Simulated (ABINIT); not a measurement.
## AlN (P6_3mc): G0W0 in ABINIT against the bands in the screening

Aim: move the bands in the screening of a G0W0 run on AlN (P6_3mc) over a wide range.

Program: ABINIT 10.8.3. Level of theory: LDA and many-body steps on it, plane waves. Results are calculated unless marked as measured.

The database entry behind the starting cell differs from later determinations by our own check (inner coordinate u about 0.002 short), so it need not match the best structure at ambient conditions.

### Step 1. The structure

The structure is hexagonal, space group P6_3mc (No. 186). The conventional cell has a = 3.113 Å, b = 3.113 Å, c = 4.981 Å, α = 90.00°, β = 90.00°, γ = 120.00°. Nearest to Al lie 4 N at 1.89 Å. Nearest to N lie 4 Al at 1.89 Å. Farther neighbours and most contacts between anions are not listed.

The cell and positions come from the Crystallography Open Database and are kept as given unless a step says otherwise.

### Step 2. Screening, 3×3×2 mesh, 16 bands, screening to 130.6 eV

This step: ABINIT 10.8.3; RPA screening on LDA, plane waves, norm-conserving pseudopotentials.

The RPA dielectric matrix is built and inverted for each q.

File run.abi:

```
acell 3*1.0 Angstrom
rprim 
  3.113000000011 -0.000000000003 0.000000000000
  -1.556500000003 2.695937081992 0.000000000000
  0.000000000000 0.000000000000 4.981000000000
ntypat 2
znucl 13 7
natom 4
typat 1 1 2 2
xred 
  0.333333333333 0.666666666667 0.000000000000
  0.666666666667 0.333333333333 0.500000000000
  0.333333333333 0.666666666667 0.380000000000
  0.666666666667 0.333333333333 0.880000000000
pp_dirpath "pseudos"
pseudos "Al.upf, N.upf"
ecut 36
ngkpt 3 3 2
nshiftk 1
shiftk 0 0 0
kptopt 1
chksymbreak 0
istwfk *1
occopt 1
irdwfk 1
optdriver 3
nband 16
ecuteps 4.8
inclvkb 2
awtr 1
symchi 1
indata_prefix "in"
outdata_prefix "out"
tmpdata_prefix "tmp"
```

Command:

```
> OMP_NUM_THREADS=1 mpirun -n 4 abinit run.abi > log
```

What it wrote:

```text
.Version 10.8.3 of ABINIT. v10.8.2 released Aug 2026.

 Symmetries : space group P6_3 m c (#186); Bravais hP (primitive hexag.)
[... echo of the input left out ...]
== DATASET  1 ==================================================================
-   mpi_nproc: 4, omp_nthreads: 1 (-1 if OMP is not activated)

--- !DatasetInfo
iteration_state: {dtset: 1, }
dimensions: {natom: 4, nkpt: 6, mband: 16, nsppol: 1, nspinor: 1, nspden: 1, mpw: 2934, }
cutoff_energies: {ecut:  36.0, pawecutdg:  -1.0, }
electrons: {nelect:   1.60000000E+01, charge:   0.00000000E+00, occopt:   1.00000000E+00, tsmear:   1.00000000E-02, }

 SCREENING: Calculation of the susceptibility and dielectric matrices

 Based on a program developped by R.W. Godby, V. Olevano, G. Onida, and L. Reining.
 Incorporated in ABINIT by V. Olevano, G.-M. Rignanese, and M. Torrent.
.Using double precision arithmetic ; gwpc =  8

[... cell and pseudopotentials left out ...]
--------------------------------------------------------------------------------

 ==== K-mesh for the wavefunctions ====
 Number of points in the irreducible wedge :     6
[... list of points left out ...]
 Together with 12 symmetry operations and time-reversal symmetry
 yields    18 points in the full Brillouin Zone.

 ==== Q-mesh for the screening function ====
 Number of points in the irreducible wedge :     6
[... list of points left out ...]
 Together with 12 symmetry operations and time-reversal symmetry
 yields    18 points in the full Brillouin Zone.

 setmesh: FFT mesh size selected  =    20x   20x   36
          total number of points  =        14400

 vcoul_init : cutoff-mode = AUXILIARY_FUNCTION
 q-points for optical limit:   1
     1)      0.000010    0.000020    0.000030

- screening: taking advantage of time-reversal symmetry
- Maximum band index for partially occupied states nbvw = 8
- Remaining bands to be divided among processors   nbcw = 8
- Number of bands treated by each node ~2

 Number of electrons calculated from density =   16.0000; Expected =   16.0000
 average of density, n =  0.056718
 r_s =    1.6146
 omega_plasma =   22.9728 [eV]

 calculating chi0 at frequencies [eV] :
  1    0.000000E+00    0.000000E+00
  2    0.000000E+00    2.297283E+01

--------------------------------------------------------------------------------
  q-point number  1        q = ( 0.000000, 0.000000, 0.000000) [r.l.u.]
--------------------------------------------------------------------------------
[... chi0 elements left out ...]
 For q-point:  0.000010 0.000020 0.000030
  dielectric constant =   4.9002
  dielectric constant without local fields =   5.2552

  Average fulfillment of the sum rule on Im[epsilon] for q-point    1 :     20.29  [%]
[... wings left out ...]
  q-point number  2        q = ( 0.333333, 0.000000, 0.000000) [r.l.u.]
--------------------------------------------------------------------------------
[... chi0 elements left out ...]
  Average fulfillment of the sum rule on Im[epsilon] for q-point    2 :     31.85  [%]

 [... 4 further q-points ...]
```

Run time: 2.6 s. Hardware: 4 MPI ranks of Arm Neoverse V1, shared host; peak memory 0.1 GiB.

Numbers from this step:

```yaml
eps_infinity_with_local_fields_on_this_mesh_along_the_program_s_q_direction: 4.900
the_same_without_local_fields: 5.255
plasma_frequency: 22.97 eV
plane_waves_in_the_screening_matrix: 135
```

Local fields lower ε∞ by 7 %. On a Γ-centred mesh this coarse the value itself is usually too large, while a short band sum pulls it down.

### Step 3. 16 bands

The self-energy is evaluated for the states that the input lists, and the levels follow from it, in one-shot runs by the linearised quasiparticle equation.

This step: G0W0 on LDA, plane waves, norm-conserving pseudopotentials.

Changes to run.abi since step 2:

```diff
@@ -25,8 +25,15 @@
 irdwfk 1
-optdriver 3
-nband 16
+optdriver 4
+nband 39
+gwcalctyp 0
+ecutsigx 36
+symsigma 1
+nkptgw 1
+kptgw 
+  0.0000000000 0.0000000000 0.0000000000
+bdgw 
+  6 10
 ecuteps 4.8
-inclvkb 2
-awtr 1
-symchi 1
+irdscr 1
+ppmodel 1
 indata_prefix "in"
```

What it wrote:

```text
.Version 10.8.3 of ABINIT. v10.8.2 released Aug 2026.

 Symmetries : space group P6_3 m c (#186); Bravais hP (primitive hexag.)
[... echo of the input left out ...]
== DATASET  1 ==================================================================
-   mpi_nproc: 4, omp_nthreads: 1 (-1 if OMP is not activated)

--- !DatasetInfo
iteration_state: {dtset: 1, }
dimensions: {natom: 4, nkpt: 6, mband: 39, nsppol: 1, nspinor: 1, nspden: 1, mpw: 2934, }
cutoff_energies: {ecut:  36.0, pawecutdg:  -1.0, }
electrons: {nelect:   1.60000000E+01, charge:   0.00000000E+00, occopt:   1.00000000E+00, tsmear:   1.00000000E-02, }

 SIGMA: Calculation of the GW corrections

 Based on a program developped by R.W. Godby, V. Olevano, G. Onida, and L. Reining.
 Incorporated in ABINIT by V. Olevano, G.-M. Rignanese, and M. Torrent.
.Using double precision arithmetic ; gwpc =  8

[... cell and pseudopotentials left out ...]
--------------------------------------------------------------------------------

 ==== K-mesh for the wavefunctions ====
 Number of points in the irreducible wedge :     6
[... list of points left out ...]
 Together with 12 symmetry operations and time-reversal symmetry
 yields    18 points in the full Brillouin Zone.

 ==== Q-mesh for screening function ====
 Number of points in the irreducible wedge :     6
[... list of points left out ...]
 Together with 12 symmetry operations and time-reversal symmetry
 yields    18 points in the full Brillouin Zone.

 vcoul_init : cutoff-mode = AUXILIARY_FUNCTION
 q-points for optical limit:   1
     1)      0.000010    0.000020    0.000030
 setmesh: FFT mesh size selected  =    27x   27x   54
          total number of points  =        39366

 Number of electrons calculated from density =   16.0000; Expected =   16.0000
 average of density, n =  0.056718
 r_s =    1.6146
 omega_plasma =   22.9728 [eV]

 === KS Band Gaps ===
  >>>> For spin  1
   Minimum direct gap =   4.2550 [eV], located at k-point      :   0.0000  0.0000  0.0000
   Fundamental gap    =   4.2550 [eV], Top of valence bands at :   0.0000  0.0000  0.0000
                                       Bottom of conduction at :   0.0000  0.0000  0.0000
 SIGMA fundamental parameters:
 PLASMON POLE MODEL  1
 number of plane-waves for SigmaX                 2863
 number of plane-waves for SigmaC and W            135
 number of plane-waves for wavefunctions          2863
 number of bands                                    39
 number of independent spin polarizations            1
 number of spinorial components                      1
 number of k-points in IBZ                           6
 number of q-points in IBZ                           6
 number of symmetry operations                      12
 number of k-points in BZ                           18
 number of q-points in BZ                           18
 number of frequencies for dSigma/dE                 9
 frequency step for dSigma/dE [eV]                0.25
 number of omega for Sigma on real axis              0
 max omega for Sigma on real axis  [eV]           0.00
 zcut for avoiding poles [eV]                     0.10

 EPSILON^-1 parameters (SCR file):
 dimension of the eps^-1 matrix on file            135
 dimension of the eps^-1 matrix used               135
 number of plane-waves for wavefunctions          2863
 number of bands                                    16
 number of q-points in IBZ                           6
 number of frequencies                               2
 number of real frequencies                          1
 number of imag frequencies                          1

 matrix elements of self-energy operator (all in [eV])

 Perturbative Calculation

--- !SelfEnergy_ee
iteration_state: {dtset: 1, }
kpoint     : [   0.000,    0.000,    0.000, ]
spin       : 1
KS_gap     :    4.255
QP_gap     :    5.899
Delta_QP_KS:    1.644
data: !SigmaeeData |
     Band     E0 <VxcDFT>   SigX SigC(E0)      Z dSigC/dE  Sig(E)    E-E0       E
        6   5.481 -16.826 -20.889   3.818   0.785  -0.274 -17.018  -0.192   5.289
        7   5.481 -16.826 -20.889   3.818   0.785  -0.274 -17.018  -0.192   5.289
        8   5.659 -16.916 -20.711   3.639   0.787  -0.271 -17.038  -0.123   5.536
        9   9.914 -12.734  -7.790  -3.084   0.818  -0.222 -11.213   1.521  11.435
       10  12.222 -11.070  -5.601  -3.399   0.830  -0.206  -9.353   1.716  13.938

== END DATASET(S) ==============================================================
================================================================================

 -outvars: echo values of variables after computation  --------
           etotal      0.0000000000E+00
            nband          39
             nkpt           6
          spgroup         186
 [... the other variables as echoed above ...]

 Calculation completed.
```

It took 2.5 s on 4 MPI ranks; peak memory 0.1 GiB; 9.8 s of CPU time.

Numbers from this step:

```
G0W0 gap on the points computed              : 5.899 eV
starting gap on the mesh                     : 4.255 eV
k of the valence top                         : 0, 0, 0
k of the conduction bottom                   : 0, 0, 0
Z at the valence top                         : 0.787
Z at the conduction bottom                   : 0.818
least direct G0W0 gap on the computed points : 5.899 eV
```

The gap on the mesh goes from 4.26 eV to 5.90 eV, a correction of +1.64 eV.

### Step 4. Screening, 3×3×2 mesh, 39 bands, screening to 130.6 eV

This step: RPA screening on LDA, plane waves, norm-conserving pseudopotentials.

Changes to run.abi since step 3:

```diff
@@ -25,15 +25,8 @@
 irdwfk 1
-optdriver 4
+optdriver 3
 nband 39
-gwcalctyp 0
-ecutsigx 36
-symsigma 1
-nkptgw 1
-kptgw 
-  0.0000000000 0.0000000000 0.0000000000
-bdgw 
-  6 10
 ecuteps 4.8
-irdscr 1
-ppmodel 1
+inclvkb 2
+awtr 1
+symchi 1
 indata_prefix "in"
```

What it wrote:

```text
.Version 10.8.3 of ABINIT. v10.8.2 released Aug 2026.

 Symmetries : space group P6_3 m c (#186); Bravais hP (primitive hexag.)
[... echo of the input left out ...]
== DATASET  1 ==================================================================
-   mpi_nproc: 4, omp_nthreads: 1 (-1 if OMP is not activated)

--- !DatasetInfo
iteration_state: {dtset: 1, }
dimensions: {natom: 4, nkpt: 6, mband: 39, nsppol: 1, nspinor: 1, nspden: 1, mpw: 2934, }
cutoff_energies: {ecut:  36.0, pawecutdg:  -1.0, }
electrons: {nelect:   1.60000000E+01, charge:   0.00000000E+00, occopt:   1.00000000E+00, tsmear:   1.00000000E-02, }

 SCREENING: Calculation of the susceptibility and dielectric matrices

 Based on a program developped by R.W. Godby, V. Olevano, G. Onida, and L. Reining.
 Incorporated in ABINIT by V. Olevano, G.-M. Rignanese, and M. Torrent.
.Using double precision arithmetic ; gwpc =  8

[... cell and pseudopotentials left out ...]
--------------------------------------------------------------------------------

 ==== K-mesh for the wavefunctions ====
 Number of points in the irreducible wedge :     6
[... list of points left out ...]
 Together with 12 symmetry operations and time-reversal symmetry
 yields    18 points in the full Brillouin Zone.

 ==== Q-mesh for the screening function ====
 Number of points in the irreducible wedge :     6
[... list of points left out ...]
 Together with 12 symmetry operations and time-reversal symmetry
 yields    18 points in the full Brillouin Zone.

 setmesh: FFT mesh size selected  =    20x   20x   36
          total number of points  =        14400

 vcoul_init : cutoff-mode = AUXILIARY_FUNCTION
 q-points for optical limit:   1
     1)      0.000010    0.000020    0.000030

- screening: taking advantage of time-reversal symmetry
- Maximum band index for partially occupied states nbvw = 8
- Remaining bands to be divided among processors   nbcw = 31
- Number of bands treated by each node ~7

 Number of electrons calculated from density =   16.0000; Expected =   16.0000
 average of density, n =  0.056718
 r_s =    1.6146
 omega_plasma =   22.9728 [eV]

 calculating chi0 at frequencies [eV] :
  1    0.000000E+00    0.000000E+00
  2    0.000000E+00    2.297283E+01

--------------------------------------------------------------------------------
  q-point number  1        q = ( 0.000000, 0.000000, 0.000000) [r.l.u.]
--------------------------------------------------------------------------------
[... chi0 elements left out ...]
 For q-point:  0.000010 0.000020 0.000030
  dielectric constant =   4.9952
  dielectric constant without local fields =   5.4532

  Average fulfillment of the sum rule on Im[epsilon] for q-point    1 :     50.91  [%]
[... wings left out ...]
  q-point number  2        q = ( 0.333333, 0.000000, 0.000000) [r.l.u.]
--------------------------------------------------------------------------------
[... chi0 elements left out ...]
  Average fulfillment of the sum rule on Im[epsilon] for q-point    2 :     61.53  [%]

 [... 4 further q-points ...]
```

Elapsed: 3.6 s, on 4 MPI ranks; peak memory 0.39 GiB; 14 s of CPU time.

Numbers from this step:

```yaml
eps_infinity_with_local_fields_on_this_mesh_along_the_program_s_q_direction: 4.995
the_same_without_local_fields: 5.453
plasma_frequency: 22.97 eV
plane_waves_in_the_screening_matrix: 135
```

[end of part 1 of 2]

[Paths, hosts, dates, memory and timing lines, banners, echoed tables and standing remarks are left out of the program output.]

[Logs are printed without paths, hosts, clocks, repeated set-up lines and the standing remarks that a program may print on its own settings, such as how far it seeks lower states.]

[Runs of the session that timed out or met a known fault of the program may be left out.]

[Hosts, paths, dates, database ids (printed as entryN), source tags and the programs' standing remarks are cut or masked in the printed files.]

[G0W0 gaps are taken among the corrected bands and points alone; a level outside them can change the order at an edge.]

[Where the unnamed code stands beside ABINIT at settings called matched, ABINIT's density can come from a denser mesh and the files from another edition; pairs whose starting gaps differed by over 0.03 eV were left out, so agreement reads better than it is.]
